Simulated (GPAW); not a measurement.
# Calculated records

```
BN: plasmons and their dispersion
1.0
     2.49824    0.00000    0.00000
    -1.24912    2.16354    0.00000
     0.00000    0.00000    6.63570
N B
2 2
Direct
  0.66667 0.33333 0.25000
  0.33333 0.66667 0.75000
  0.66667 0.33333 0.75000
  0.33333 0.66667 0.25000
# method: DFT, PBE, plane-wave PAW (GPAW data sets), scalar-relativistic, RPA, finite momentum transfer (and 3 further levels or steps)
# program: GPAW 26.7.0
# settings of one run: response mesh 18×18×6, line width 0.2 eV, local field cutoff 60 eV, cutoff 500 eV, momentum 0.161 Å⁻¹, RPA kernel
# cost: 4 runs, 11 min in all on 1 thread of Arm Neoverse V1, shared host (the runs of this entry)
# notes: The database entry behind the starting cell differs from later determinations by our own check (about 0.3 % short, minor phase). The window ends at 36 eV, and stronger loss can lie above it. Excitons are missing, and the PBE gap shifts the onset of loss.
# centre of weight of the strongest loss peak in the window (loss at finite momentum, q = 0.16 per Å): 27.0 eV
# centre of weight of the strongest loss peak in the window (loss with ALDA, q = 0.16 per Å): 27.0 eV
```

[Machine, clock and banner lines and Python warnings are left out of the logs.]

[Logs are printed without paths, hosts, clocks, repeated set-up lines and the standing remarks that a program may print on its own settings, such as how far it seeks lower states.]

[Hosts, paths, dates, database ids (printed as entryN), source tags and the programs' standing remarks are cut or masked in the printed files.]
